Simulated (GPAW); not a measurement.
**InP: optical spectrum from first principles**

Aim: the dielectric function of InP, and the optical constants that follow from it.

Calculated with GPAW 26.7.0; DFT, LDA, plane-wave PAW (GPAW data sets), scalar-relativistic, RPA, optical limit.

Most raw output is cut from this account.

## Step 1: The starting structure

Symmetry: Fm-3m, No. 225, cubic system. Conventional cell: a = 5.710 Å, b = 5.710 Å, c = 5.710 Å, α = 90.00°, β = 90.00°, γ = 90.00°. Nearest to In lie 6 P at 2.85 Å. Nearest to P lie 6 In at 2.85 Å. Farther neighbours are not listed.

## Step 2: Ground state

First the ground state: is it a metal or has it a gap?

This step: DFT, LDA, plane-wave PAW (GPAW data sets), scalar-relativistic, ground state (GPAW 26.7.0).

gs.py

```python
from ase import Atoms
from ase.dft.bandgap import bandgap
from gpaw import GPAW, PW, FermiDirac

atoms = Atoms(['In', 'P'],
              cell=[[0.000000000000, 2.855000000000, 2.855000000000],
                    [2.855000000000, 0.000000000000, 2.855000000000],
                    [2.855000000000, 2.855000000000, 0.000000000000]],
              scaled_positions=[[0.000000000000, 0.000000000000, 0.000000000000],
                                [0.500000000000, 0.500000000000, 0.500000000000]],
              pbc=[True, True, True])
atoms.calc = GPAW(mode=PW(400), xc='LDA', kpts={'size': (7, 7, 7), 'gamma': True},
                  occupations=FermiDirac(0.05), maxiter=150, txt='gs.txt')
print('energy (eV)', atoms.get_potential_energy())
print('Fermi level (eV)', atoms.calc.get_fermi_level())
print('valence electrons', atoms.calc.get_number_of_electrons())
print('gap (eV)', bandgap(atoms.calc, output=None)[0])
print('direct gap (eV)', bandgap(atoms.calc, direct=True, output=None)[0])
atoms.calc.write('gs.gpw')
```

The run is started by

```bash
OMP_NUM_THREADS=1 python gs.py
```

Wall time 3.8 s (1 thread of Intel Xeon Platinum 8488C (Sapphire Rapids), shared host); peak memory 0.13 GiB.

Read-outs, printed or worked out from the files:

```
energy       : -9.160 eV
Fermi energy : 5.474 eV
electrons    : 18
```

There are states at the Fermi level within the smearing, so the occupations stay smeared and the carriers get a Drude term.

## Step 3: Bands for the response

At the fixed density, many empty bands are solved on the mesh of the response, since the spectrum sums over them.

This step: DFT, LDA, plane-wave PAW (GPAW data sets), scalar-relativistic, bands at fixed density (GPAW 26.7.0).

nscf.py

```python
from ase.dft.bandgap import bandgap
from gpaw import GPAW, FermiDirac

calc = GPAW('gs.gpw').fixed_density(kpts={'size': (16, 16, 16), 'gamma': True}, nbands=39, convergence={'bands': 33},
                                    occupations=FermiDirac(0.05), txt='nscf.txt')
print('gap (eV)', bandgap(calc, output=None)[0])
print('direct gap (eV)', bandgap(calc, direct=True, output=None)[0])
print('top band over the Fermi level (eV)', min(calc.get_eigenvalues(kpt=k)[32] for k in range(len(calc.get_ibz_k_points()))) - calc.get_fermi_level())
calc.write('full.gpw', mode='all')
```

The run is started by

```bash
OMP_NUM_THREADS=1 python nscf.py
```

It took 78 s on 1 thread; peak memory 0.24 GiB.

## Step 4: Dielectric function, RPA

Transitions between filled and empty bands, summed over the zone, give the optical response, so mesh, band count and broadening shape it.

The induced potential is part of this response.

This step: DFT, LDA, plane-wave PAW (GPAW data sets), scalar-relativistic, RPA, optical limit (GPAW 26.7.0).

df.py

```python
from gpaw.response.df import DielectricFunction

df = DielectricFunction('full.gpw', frequencies={'type': 'nonlinear', 'domega0': 0.03, 'omega2': 8},
                        ecut=50,
                        eta=0.1,
                        nbands=33,
                        rate=0.1,
                        txt='df.txt')
for direction in ['x']:
    df.get_dielectric_function(xc='RPA', direction=direction, filename=f'df_{direction}.csv')
```

The run is started by

```bash
OMP_NUM_THREADS=1 python df.py
```

The job ended after 13 s (1 thread; peak memory 0.24 GiB).

Read-outs, printed or worked out from the files:

* main peak of the optical conductivity above 1 eV, first axis: 2.560 eV
* centre of weight of the strongest loss peak in the window: 14.56 eV

Some rows of df_x.csv (energy; Re and Im without local fields; Re and Im with them):

```text
0.000000, 3828.451996, -0.000000, 3827.160377, -0.000000
0.555532, -89.695281, 44.530449, -91.053696, 44.470122
1.143969, -1.675933, 10.442794, -3.631901, 10.237782
1.768324, 10.869987, 29.308119, 9.095181, 26.994990
2.431988, -2.720317, 36.162922, -0.832614, 33.246260
3.138794, -9.025443, 15.037027, -8.581638, 14.624577
3.893091, -8.219734, 6.341098, -8.242944, 6.229874
4.699832, -4.168688, 5.715559, -4.260589, 5.498893
5.564682, -2.997011, 3.391268, -3.302986, 3.003399
6.494155, -3.385038, 5.707037, -2.476632, 4.919294
7.495775, -2.825331, 2.579719, -2.495986, 2.370588
8.578281, -2.123844, 1.870410, -1.826272, 1.665833
9.751884, -1.567602, 1.230359, -1.225025, 1.118526
11.028587, -1.060888, 0.721890, -0.787803, 0.774250
12.422601, -0.598128, 0.437601, -0.438983, 0.513959
13.950874, -0.130506, 0.287799, -0.063951, 0.359891
15.633783, 0.140220, 0.274952, 0.184629, 0.319444
17.496047, 0.411130, 0.397877, 0.439547, 0.409574
19.567954, 0.389686, 0.349899, 0.421390, 0.388695
```

Im ε, E ∥ x against photon energy; read off at these points:

photon energy (eV), Im ε, E ∥ x and a bar:
```
      1.0         11 #########
      2.0         30 #########################
      2.5         36 ##############################
      3.0         13 ##########
      4.0          6 #####
      5.0          5 ####
      6.0          3 ##
      7.0          3 ##
      8.0          2 #
      9.0          1 #
     10.0          1 #
     11.0          1 
     12.0          1 
     13.0          0 
     14.0          0 
     15.0          0 
     16.0          0 
     17.0          0 
     18.0          0 
     19.0          0
```

Re ε, E ∥ x against photon energy:

| photon energy (eV) | Re ε, E ∥ x |
| --- | --- |
| 0.5 | -115 |
| 1.0 | -14.4 |
| 1.5 | 14.5 |
| 2.0 | 6.20 |
| 2.5 | -4.10 |
| 3.0 | -10.4 |
| 3.5 | -8.58 |
| 4.0 | -7.37 |
| 4.5 | -4.46 |
| 5.0 | -4.80 |
| 5.5 | -3.39 |
| 6.0 | -1.38 |
| 6.5 | -2.50 |
| 7.0 | -3.12 |
| 7.5 | -2.49 |
| 8.0 | -2.36 |
| 8.5 | -1.78 |
| 9.0 | -1.61 |
| 9.5 | -1.35 |
| 10.0 | -1.12 |
| 10.5 | -0.981 |
| 11.0 | -0.792 |
| 11.5 | -0.721 |
| 12.0 | -0.599 |
| 12.5 | -0.423 |
| 13.0 | -0.362 |
| 13.5 | -0.166 |
| 14.0 | -0.0673 |
| 14.5 | 0.0455 |
| 15.0 | 0.132 |
| 15.5 | 0.190 |
| 16.0 | 0.262 |
| 16.5 | 0.342 |
| 17.0 | 0.406 |
| 17.5 | 0.439 |
| 18.0 | 0.391 |
| 18.5 | 0.379 |
| 19.0 | 0.356 |
| 19.5 | 0.438 |

Refractive index n and extinction k against photon energy:

| photon energy (eV) | n | k |
| --- | --- | --- |
| 0.5 | 2.69 | 11.1 |
| 1.0 | 1.38 | 4.03 |
| 1.5 | 4.37 | 2.14 |
| 2.0 | 4.30 | 3.50 |
| 2.5 | 3.98 | 4.47 |
| 3.0 | 1.72 | 3.65 |
| 3.5 | 1.56 | 3.32 |
| 4.0 | 1.01 | 2.90 |
| 4.5 | 1.09 | 2.38 |
| 5.0 | 1.01 | 2.41 |
| 5.5 | 0.795 | 2.00 |
| 6.0 | 1.00 | 1.54 |
| 6.5 | 1.23 | 2.00 |
| 7.0 | 0.745 | 1.92 |
| 7.5 | 0.687 | 1.72 |
| 8.0 | 0.600 | 1.65 |
| 8.5 | 0.574 | 1.45 |
| 9.0 | 0.481 | 1.36 |
| 9.5 | 0.439 | 1.24 |
| 10.0 | 0.451 | 1.15 |
| 10.5 | 0.399 | 1.07 |
| 11.0 | 0.402 | 0.977 |
| 11.5 | 0.397 | 0.937 |
| 12.0 | 0.356 | 0.852 |
| 12.5 | 0.351 | 0.739 |
| 13.0 | 0.323 | 0.683 |
| 13.5 | 0.301 | 0.506 |
| 14.0 | 0.384 | 0.464 |
| 14.5 | 0.415 | 0.356 |
| 15.0 | 0.474 | 0.305 |
| 15.5 | 0.532 | 0.304 |
| 16.0 | 0.561 | 0.229 |
| 16.5 | 0.632 | 0.239 |
| 17.0 | 0.681 | 0.240 |
| 17.5 | 0.721 | 0.284 |
| 18.0 | 0.690 | 0.291 |
| 18.5 | 0.677 | 0.282 |
| 19.0 | 0.650 | 0.258 |
| 19.5 | 0.712 | 0.263 |

Table of Im ε, E ∥ x by photon energy; read off at these points:

| photon energy (eV) | without local fields | with local fields |
| --- | --- | --- |
| 0.5 | 59.7 | 59.6 |
| 1.0 | 11.2 | 11.1 |
| 1.5 | 20.2 | 18.7 |
| 2.0 | 33.6 | 30.1 |
| 2.5 | 38.1 | 35.6 |
| 3.0 | 12.7 | 12.6 |
| 3.5 | 10.5 | 10.3 |
| 4.0 | 5.98 | 5.84 |
| 4.5 | 5.36 | 5.16 |
| 5.0 | 4.99 | 4.85 |
| 5.5 | 3.58 | 3.19 |
| 6.0 | 3.99 | 3.09 |
| 6.5 | 5.67 | 4.90 |
| 7.0 | 3.03 | 2.86 |
| 7.5 | 2.57 | 2.36 |
| 8.0 | 2.11 | 1.98 |
| 8.5 | 1.89 | 1.67 |
| 9.0 | 1.49 | 1.31 |
| 9.5 | 1.23 | 1.09 |
| 10.0 | 1.13 | 1.04 |
| 10.5 | 0.893 | 0.853 |
| 11.0 | 0.735 | 0.786 |
| 11.5 | 0.600 | 0.744 |
| 12.0 | 0.465 | 0.606 |
| 12.5 | 0.429 | 0.519 |
| 13.0 | 0.316 | 0.441 |
| 13.5 | 0.243 | 0.304 |
| 14.0 | 0.285 | 0.357 |
| 14.5 | 0.265 | 0.295 |
| 15.0 | 0.269 | 0.288 |
| 15.5 | 0.273 | 0.324 |
| 16.0 | 0.244 | 0.257 |
| 16.5 | 0.267 | 0.303 |
| 17.0 | 0.233 | 0.327 |
| 17.5 | 0.398 | 0.410 |
| 18.0 | 0.386 | 0.402 |
| 18.5 | 0.306 | 0.381 |
| 19.0 | 0.283 | 0.336 |
| 19.5 | 0.340 | 0.374 |

Table of reflectivity at normal incidence, E ∥ x by photon energy; read off at these points:

photon energy (eV), reflectivity at normal incidence, E ∥ x (%) and a bar:
```
     0.50       92.1 ##############################
     1.00       74.8 ########################
     1.50       47.7 ###############
     2.00       57.4 ##################
     2.50       64.4 ####################
     2.70       73.7 ########################
     3.00       66.8 #####################
     3.50       64.5 ####################
     3.81       71.0 #######################
     4.00       67.5 ######################
     4.50       56.5 ##################
     5.00       59.1 ###################
     5.27       61.9 ####################
     5.50       56.1 ##################
     6.00       37.3 ###########
     6.50       45.3 ##############
     6.87       56.7 ##################
     7.00       55.7 #################
     7.50       52.7 ################
     8.00       54.6 #################
     8.21       56.1 ##################
     8.50       50.0 ###############
     9.00       52.3 ################
     9.50       51.4 ################
    10.00       47.4 ###############
    10.50       48.4 ###############
    11.00       44.9 ##############
    11.50       43.9 #############
    12.00       44.5 ##############
    12.50       40.8 ############
    13.00       41.7 #############
    13.50       38.2 ###########
    14.00       27.9 ########
    14.50       22.0 ######
    15.00       16.3 ####
    15.50       12.8 ###
    16.00        9.9 ##
    16.50        7.1 #
    17.00        5.5 
    17.50        5.2 
    18.00        6.2 
    18.50        6.4 
    19.00        6.8 #
    19.50        5.1
```

From ε follow the optical constants at some laser and lamp lines:

| wavelength (nm) | n | k | R (%) | 1/α |
| --- | --- | --- | --- | --- |
| 1550 | 1.64 | 6.257 | 85.7 | 20 nm |
| 800 | 4.50 | 2.290 | 49.3 | 28 nm |
| 532 | 4.02 | 3.950 | 60.6 | 11 nm |
| 450 | 2.11 | 4.714 | 73.5 | 7.6 nm |
| 365 | 1.54 | 3.517 | 67.3 | 8.3 nm |
| 248 | 1.01 | 2.411 | 59.1 | 8.2 nm |
| 193 | 1.30 | 1.919 | 42.1 | 8.0 nm |

A polished face would reflect 60 % of daylight and look faintly blue (CIE x = 0.294, y = 0.307 under D65).

## Step 5: Results

```yaml
main_peak_of_the_optical_conductivity_above_1_ev_first_axis: 2.56 eV
centre_of_weight_of_the_strongest_loss_peak_in_the_window_first_axis: 14.6 eV
```

At this level (LDA, RPA) InP is a metal; it reflects 60 % at 550 nm. A polished face would reflect 60 % of daylight and look faintly blue (CIE x = 0.294, y = 0.307 under D65). The carriers' damping of 0.1 eV is typed, not computed; it shapes the response at the lowest energies. Spin-orbit coupling is left out although heavy atoms are present. The sum runs over mesh points, so small or evenly spaced maxima can still be ripples of the mesh. GPAW's carrier term has the form −ωp²/(ω + i·rate)², which damps like twice the rate and fails at low energy, so the curves leave the lowest energies out.

[Machine, clock and banner lines and Python warnings are left out of the logs.]

[Logs are printed without paths, hosts, clocks, repeated set-up lines and the standing remarks that a program may print on its own settings, such as how far it seeks lower states.]

[Hosts, paths, dates, database ids (printed as entryN), source tags and the programs' standing remarks are cut or masked in the printed files.]
